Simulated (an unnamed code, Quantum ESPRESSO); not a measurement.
# Rb2Te (Fm-3m): zone-centre phonons, part 3 of 3

Wanted: the vibrations of Rb2Te (Fm-3m) at Γ, by two programs.

Quantum ESPRESSO 7.5; DFT LDA, scalar-relativistic, plane waves, PseudoDojo norm-conserving pseudopotentials.

So far, mean static dielectric tensor (ions relaxed, fixed cell): step 6 (zone-centre analysis) 5.69.

## Step 10: A second program

The same cell goes through another code at the same cutoff. The files are of one family, but the unnamed code's library holds files of its own making for some heavy elements, so those for Te may differ. Its k mesh is centred on Γ.

This step: DFT LDA, scalar-relativistic, plane waves, norm-conserving pseudopotentials of its library (PseudoDojo's, some remade) (unnamed code).

Input file input.yaml:

```yaml
crystal:
  lattice:
    - [-4.1312023725, 0.0, 4.1312023725]
    - [0.0, 4.1312023725, 4.1312023725]
    - [-4.1312023725, 4.1312023725, 0.0]
  atoms:
    - { symbol: Rb, position: [0.75, 0.75, 0.75] }
    - { symbol: Rb, position: [0.25, 0.25, 0.25] }
    - { symbol: Te, position: [0.0, 0.0, 0.0] }
kpoints:
  mp_grid: { grid: [6, 6, 6] }
hamiltonian:
  xc: lda
  pseudopotentials: { kind: nc, accuracy: standard }
scf:
  occupations: { method: fixed }
output:
  eigenvalues: true
basis:
  ecutwfc: 925.187
phonons:
  method: dfpt
  dielectric: true
  rigid_motions: translations
  raman: true
```

Launch:

```console
dft run input.yaml --threads 4 --pin off --max-ram 8192MiB --backend cpu --events-out ev --progress --plain --runs-dir out
```

The log of the run:

```text
Warning: basis.ecutwfc = 925.187 eV is below the records' recommended 1120 eV, and the density's cutoff is lower with it unless basis.ecutrho_ratio is high enough to keep the records' density cutoff: compare with a run at a higher cutoff
Engine: dft, aarch64-unknown-linux-gnu
Pseudopotentials: kind: nc
Pseudopotential: Rb, nc, valence charge 9, recommended cutoff 571.439111 eV (normal), Rb.nc.paw (PseudoDojo's, or run here from an input of PseudoDojo's; its table is named by hamiltonian.pseudopotentials.accuracy)
Pseudopotential: Te, nc, valence charge 16, recommended cutoff 1120 eV (normal), Te.nc.paw (PseudoDojo's, or run here from an input of PseudoDojo's; its table is named by hamiltonian.pseudopotentials.accuracy)
Functional definition: SPW92
  exchange = slater_x
  correlation = pw_c
Crystal: 3 atoms, lattice volume = 141.013 Å³
Basis set: ecut = 925.187 eV, 9089 PW (Γ), exchange–correlation on 120×120×120 points (8 copies of the dense FFT grid, shifted against one another)
Bands: 21, of which v1, the nominal top of the filled ones, is band 17 counted from 1 (16 counted from 0)
Symmetry: 48 space group operations
k-points: 46 of 216 (irreducible under 4 space group operations, time reversal used)
Non-local potential: Rb, projectors of the file, l = 0: 2, l = 1: 2, l = 2: 2
Non-local potential: Te, projectors of the file, l = 0: 3, l = 1: 2, l = 2: 2, l = 3: 2
Initial density: superposition of atomic densities (chi_scale 0.1, normalization cell, long waves kept (reshape's long-wave potential 0.00 eV rms))
Initial wavefunctions: pseudopotential atomic-orbital guess
Functional: x = slater, c = lda
SCF iter   1: F=—  HF=-4324.399285 eV  |F-HF|=—  |Δ(HF+E_count)|=         —  Δρ=2.97e-2  dr2=1.97e0  ethr=3.10e-3  ⟨swp⟩=5.8  Hψ=4173  notcnv=0  defer=57
preconditioner: auto → Resta (q_TF=auto, 2.152 Å⁻¹)  ε∞=2.4  [insulator: Δε(μ)=1.407 eV  Ē_g=11.710 eV  n_scr=26 (ndim 8)  ℏωp=14.0 eV  f_vac=0.021  ε∞_Penn≈2.4]
SCF iter   2: F=—  HF=-4323.658318 eV  |F-HF|=—  |Δ(HF+E_count)|=   7.41e-1  Δρ=1.08e-2  dr2=2.52e-1  ethr=3.10e-3  ⟨swp⟩=3.8  Hψ=2568  notcnv=0  defer=74
SCF iter   3: F=—  HF=-4323.576976 eV  |F-HF|=—  |Δ(HF+E_count)|=   8.13e-2  Δρ=3.33e-3  dr2=3.46e-2  ethr=7.41e-4  ⟨swp⟩=3.4  Hψ=1880  notcnv=0  defer=85
SCF iter   4: F=—  HF=-4323.575085 eV  |F-HF|=—  |Δ(HF+E_count)|=   1.89e-3  Δρ=5.93e-4  dr2=1.11e-3  ethr=1.02e-4  ⟨swp⟩=2.0  Hψ=1126  notcnv=0  defer=87
SCF iter   5: F=—  HF=-4323.575878 eV  |F-HF|=—  |Δ(HF+E_count)|=   7.92e-4  Δρ=1.81e-4  dr2=5.39e-5  ethr=3.26e-6  ⟨swp⟩=3.5  Hψ=1872  notcnv=0  defer=87
SCF iter   6: F=—  HF=-4323.575955 eV  |F-HF|=—  |Δ(HF+E_count)|=   7.68e-5  Δρ=2.76e-5  dr2=1.22e-6  ethr=1.59e-7  ⟨swp⟩=2.0  Hψ=1783  notcnv=0  defer=85
SCF iter   7: F=—  HF=-4323.576109 eV  |F-HF|=—  |Δ(HF+E_count)|=   1.54e-4  Δρ=5.34e-6  dr2=3.56e-8  ethr=3.59e-9  ⟨swp⟩=2.0  Hψ=1436  notcnv=0  defer=82
SCF iter   8: F=—  HF=-4323.576109 eV  |F-HF|=—  |Δ(HF+E_count)|=   7.99e-8  Δρ=6.60e-7  dr2=3.48e-10  ethr=1.05e-10  ⟨swp⟩=3.1  Hψ=1923  notcnv=0  defer=82
SCF iter   9: F=-4323.576109 eV  HF=-4323.576109 eV  |F-HF|=9.09e-12  |Δ(HF+E_count)|=  9.59e-10  Δρ=8.31e-8  dr2=1.04e-11  ethr=1.00e-12  ⟨swp⟩=14.2  Hψ=7865  notcnv=0
SCF 1 converged in 9 iterations: F = -4323.576109 eV  dr2 = 1.04e-11
NSCF: frozen V_eff on 3 k-points
DFPT response loops at Γ: preconditioner auto → none (the input reference at scf.mixing.eps_inf says where Resta's filter doesn't serve); β = 0.50; Broyden in place of MSR1
── the response to a field inside a basis, on 6×6×6 k-points: an SCF that follows is theirs, and a resumed run solves both again ──
Bands: 18, of which v1, the nominal top of the filled ones, is band 17 counted from 1 (16 counted from 0)
k-points: 28
Initial density: handed on by an earlier stage of this run
Initial wavefunctions: pseudopotential atomic-orbital guess (no wavefunctions were taken with the density)
Eigensolver: Dense (28 Hₖ)
SCF iter   1: F=—  HF=-4323.570388 eV  |F-HF|=—  |Δ(HF+E_count)|=         —  Δρ=1.05e-4  dr2=4.83e-6  ethr=1.00e-1
preconditioner: auto → Resta (q_TF=auto, 2.152 Å⁻¹)  ε∞=2.8  [insulator: Δε(μ)=1.895 eV  Ē_g=10.355 eV  n_scr=26 (ndim 8)  ℏωp=14.0 eV  f_vac=0.158  ε∞_Penn≈2.8]
SCF iter   2: F=—  HF=-4323.570386 eV  |F-HF|=—  |Δ(HF+E_count)|=   1.46e-6  Δρ=4.77e-5  dr2=7.87e-7  ethr=1.42e-8
SCF iter   3: F=—  HF=-4323.570386 eV  |F-HF|=—  |Δ(HF+E_count)|=   9.81e-8  Δρ=7.26e-6  dr2=9.51e-9  ethr=2.32e-9
SCF iter   4: F=—  HF=-4323.570386 eV  |F-HF|=—  |Δ(HF+E_count)|=   5.76e-9  Δρ=7.56e-7  dr2=3.80e-10  ethr=2.80e-11
SCF iter   5: F=-4323.570386 eV  HF=-4323.570386 eV  |F-HF|=1.18e-11  |Δ(HF+E_count)|=  1.12e-10  Δρ=1.36e-7  dr2=2.20e-11  ethr=1.12e-12
SCF 1 converged in 5 iterations: F = -4323.570386 eV  dr2 = 2.20e-11
DFPT response loops at Γ: mixed as the last ones told, above
DFPT response loops at Γ: mixed as the last ones told, above
SCF converged after 9 iterations
Free energy (F): -4323.576109 eV
Harris-Foulkes:  -4323.576109 eV  (|F-HF|=9.09e-12)
Internal energy: -4323.576109 eV  (E = F + TS)
E sigma→0 (E₀):  -4323.576109 eV
Fermi energy:    3.347962 eV
--- Per-component energies (eV) ---
  E_band       = -477.262446
  E_kinetic    = 1939.987040
  E_local      = -3419.995471  (includes V_loc(G=0)·N_el)
  E_nonlocal   = -849.099013
  E_hartree    = 1273.618118
  E_xc         = -1041.737207
  E_vxc        = -695.391089  (∫ρ·V_xc dr)
  E_ewald      = -2226.349576
  E_smearing   = -0.000000  (= −TS)
  E_closure    = -0.000000  (closes the sum)
  Σ components = -4323.576109   (vs F -4323.576109, Δ=0.00e0)
--- Band table (eV; the first three rows and the last of 46) ---
  k-point 0: bands = [... 13 lower, -5.4045, 3.0292, 3.0292, 3.0292, 5.1565, 7.5653, 7.5653, 9.8457]
  k-point 1: bands = [... 13 lower, -5.3111, 2.8512, 3.0743, 3.0743, 5.7136, 7.6278, 7.6278, 9.1621]
  k-point 2: bands = [... 13 lower, -5.1518, 2.6821, 3.1672, 3.1672, 6.6520, 7.8250, 7.8250, 8.1784]
  k-point 45: bands = [... 13 lower, -5.0306, 2.4094, 3.3480, 3.3480, 6.1546, 7.2395, 8.5869, 9.2288]
--- Phonons (Γ-DFPT): 2 representative perturbations + reference, on 46 of 216 k-points (Σ response iterations 7) ---
  k mesh reduced under 4 symmetry operations, with k and −k counted as one. Each operation leaves every solved perturbation unchanged. A smaller set is not considered because the run solves the response to a homogeneous field
  ASR residual: 1.515e-4 → 0.000e0 eV/Å²; symmetrization residual: 3.131e-5 eV/Å²
  ASR residual per site (eV/Å²): 6.90e-5 6.90e-5 1.52e-4
  Γ frequencies (cm⁻¹): 0.00 0.00 0.00 76.01 76.01 76.01 90.91 90.91 90.91
  ε∞ (high-frequency dielectric tensor):
        3.622247     0.000000    -0.000000
        0.000000     3.622247    -0.000000
       -0.000000    -0.000000     3.622247
  ε⁰ (static dielectric tensor: ions relaxed, cell fixed):
        5.677673     0.000000    -0.000000
        0.000000     5.677673    -0.000000
       -0.000000    -0.000000     5.677673
  ε⁰ − ε∞ (ionic part):
        2.055425     0.000000    -0.000000
        0.000000     2.055425    -0.000000
       -0.000000    -0.000000     2.055425
  softest optical mode at Γ: 76.01 cm⁻¹; the repairs (sum rule, projections) moved no ω² at Γ by more than (1.10 cm⁻¹)²
  Born effective charges Z* (e; rows j = field, columns β = displacement):
    site 0:
         0.94298    0.00000   -0.00000
        -0.00000    0.94298    0.00000
        -0.00000   -0.00000    0.94298
    site 1:
         0.94298    0.00000   -0.00000
        -0.00000    0.94298    0.00000
        -0.00000   -0.00000    0.94298
    site 2:
        -1.88595   -0.00000    0.00000
         0.00000   -1.88595   -0.00000
         0.00000    0.00000   -1.88595
  Z* charge neutrality: 4.580e-4 e pre-enforcement
  solved inside a basis spanned on kpoints, on 6×6×6 k-points transformed towards the longest dipole: ε∞ is read to err by 8.9e-3, Z* by 1.7e-2 e (field_mesh: kpoints solves on kpoints); Z* is corrected for what the basis lacks
  Raman tensors (in the event stream and the table raman_tensors.tsv): an entry may err by 1.4e-2 Å², one of the second-order susceptibility by 3.0e-19 pm/V (basis, points and sum rule); their sum over the sites missed zero by 6.661e-16 Å² ahead of its enforcement
  optical modes at Γ without the LO–TO term, one row a degenerate level:
      ω (cm⁻¹)  modes    IR ((D/Å)²/amu)  static Raman (Å⁴/amu)  depolarisation
         76.01      3             0.0000                 2.9881           0.750
         90.91      3             3.3694                 0.0000               —
  optical modes at Γ + LO–TO along q̂ = [1.0000, 0.0000, 0.0000]:
      ω (cm⁻¹)  modes    IR ((D/Å)²/amu)  static Raman (Å⁴/amu)  depolarisation
         76.01      3             0.0000                 2.9881           0.750
         90.91      2             2.2463                 0.0000               —
        113.82      1             1.1231                 0.0000               —
  optical modes at Γ + LO–TO along q̂ = [0.0000, 1.0000, 0.0000]:
      ω (cm⁻¹)  modes    IR ((D/Å)²/amu)  static Raman (Å⁴/amu)  depolarisation
         76.01      3             0.0000                 2.9881           0.750
         90.91      2             2.2463                 0.0000               —
        113.82      1             1.1231                 0.0000               —
  optical modes at Γ + LO–TO along q̂ = [0.0000, 0.0000, 1.0000]:
      ω (cm⁻¹)  modes    IR ((D/Å)²/amu)  static Raman (Å⁴/amu)  depolarisation
         76.01      3             0.0000                 2.9881           0.750
         90.91      2             2.2463                 0.0000               —
        113.82      1             1.1231                 0.0000               —
```

Elapsed: 3.7 min, on 4 threads of Arm Neoverse V2, shared host; peak memory 2.3 GiB.

Read from the output:

```
gap on the k-mesh                                : 1.809 eV
sum-rule residual before enforcement             : 1.52e-4 eV/Å²
miss of the charge sum rule                      : 4.58e-4 e
estimated error of the dielectric tensor         : 0.008906
estimated error of the Born charges              : 0.01737 e
highest optical zone-centre mode (no LO-TO term) : 90.91 cm⁻¹
lowest optical zone-centre mode                  : 76.01 cm⁻¹
mean high-frequency dielectric constant          : 3.622
largest Born charge in size (third of the trace) : 1.886 e
mean static dielectric constant                  : 5.678
```

Transverse modes. Infrared lines, with heights relative to the strongest:

| position (cm⁻¹) | label | IR intensity ((D/Å)²/amu), degenerate modes summed, relative |
| --- | --- | --- |
| 76 | T2g | 0.0 |
| 91 | T1u | 100 |

Activity x (w_L - w)^4 (n + 1)/w, 532 nm, 300 K. Raman lines, with heights relative to the strongest:

| position (cm⁻¹) | label | Stokes intensity, strongest 100 |
| --- | --- | --- |
| 76 | T2g | 100 |
| 91 | T1u | 0.0 |

## Step 11: Side by side: QE PseudoDojo and the unnamed code, library NC

Numbers from this step:

| Property | Result |
| --- | --- |
| root-mean-square difference | 0.09 cm⁻¹ |
| largest difference | 0.11 cm⁻¹ |

Frequencies side by side, by row:

| q (reciprocal lattice) | mode | QE PseudoDojo (cm⁻¹) | unnamed code, library NC (cm⁻¹) |
| --- | --- | --- | --- |
| 0 0 0 | 1 | 0 | 0 |
| 0 0 0 | 2 | 0 | 0 |
| 0 0 0 | 3 | 0 | 0 |
| 0 0 0 | 4 | 76.07 | 76.01 |
| 0 0 0 | 5 | 76.07 | 76.01 |
| 0 0 0 | 6 | 76.07 | 76.01 |
| 0 0 0 | 7 | 91.02 | 90.91 |
| 0 0 0 | 8 | 91.02 | 90.91 |
| 0 0 0 | 9 | 91.02 | 90.91 |

The two runs side by side. Further quantities:

| quantity | QE PseudoDojo | unnamed code, library NC |
| --- | --- | --- |
| mean ε∞ | 3.636 | 3.622 |
| largest Born charge in size (e; the first before, the second after the charge sum rule) | 1.887 | 1.886 |

At the zone centre the largest difference (acoustic modes at Γ apart) is 0.1 % of the highest mode.

## Step 12: Summary of results

| Property | Result |
| --- | --- |
| space group after relaxation | Fm-3m |
| volume per atom | 47.0 Å³ |
| gap on the k-mesh | 1.81 eV |
| highest optical zone-centre mode (no LO-TO term) | 91.0 cm⁻¹ |
| lowest optical zone-centre mode | 76.1 cm⁻¹ |
| highest mode moved by the LO-TO term | 113.8 cm⁻¹ |
| mean high-frequency dielectric constant | 3.64 |
| largest Born charge in size (third of the trace) | 1.89 e |
| mean static dielectric constant | 5.69 |
| imaginary optical modes at the zone centre (no q mesh in this session) | none |
| largest difference from the unnamed code, library NC | 0.11 cm⁻¹ |

**Reading.** At the LDA level the optical modes of Rb2Te (Fm-3m) at the zone centre (no LO-TO term) run from 76 to 91 cm⁻¹. Along the directions run, the highest mode that the macroscopic field moves lies at 114 cm⁻¹. Lattice motion raises the mean dielectric constant from 3.636 to 5.688. The Raman intensities rest on static tensors of the transverse modes; green light lies near or above this gap, where resonance changes them. The Born charge of Rb is 0.9421 e against a formal charge of +1, close to the ionic value. Of the 6 optical modes, 3 are Raman active alone and 3 are infrared active alone; inversion symmetry keeps the two sets apart. QE PseudoDojo and the unnamed code, library NC agree to 0.11 cm⁻¹ (0.1 % of the highest mode compared) on all solved modes but the acoustic ones at Γ, without the LO-TO term. These are harmonic frequencies at zero temperature: anharmonic shifts and linewidths and thermal expansion are left out. Spin-orbit coupling is left out, which can matter for the heavy elements here. The relaxation ran at 68 Ry, under the 82 Ry recommended for these files; the stress of so short a basis can leave the cell about one per cent too small. The unnamed code warns that the cutoff lies 17 % under the one recommended for these files; agreement at one cutoff is not convergence. The total energies of the two programs lie far apart, so at least one potential file in the unnamed code's library differs from the published one read by the first program. The structure comes from a database and need not be the phase that is stable at ambient conditions.

[Host names and launcher messages were left out of these logs when they were recorded.]

[Logs are printed without paths, hosts, clocks, repeated set-up lines and the standing remarks that a program may print on its own settings, such as how far it seeks lower states.]

[Hosts, paths, dates, database ids (printed as entryN), source tags and the programs' standing remarks are cut or masked in the printed files.]
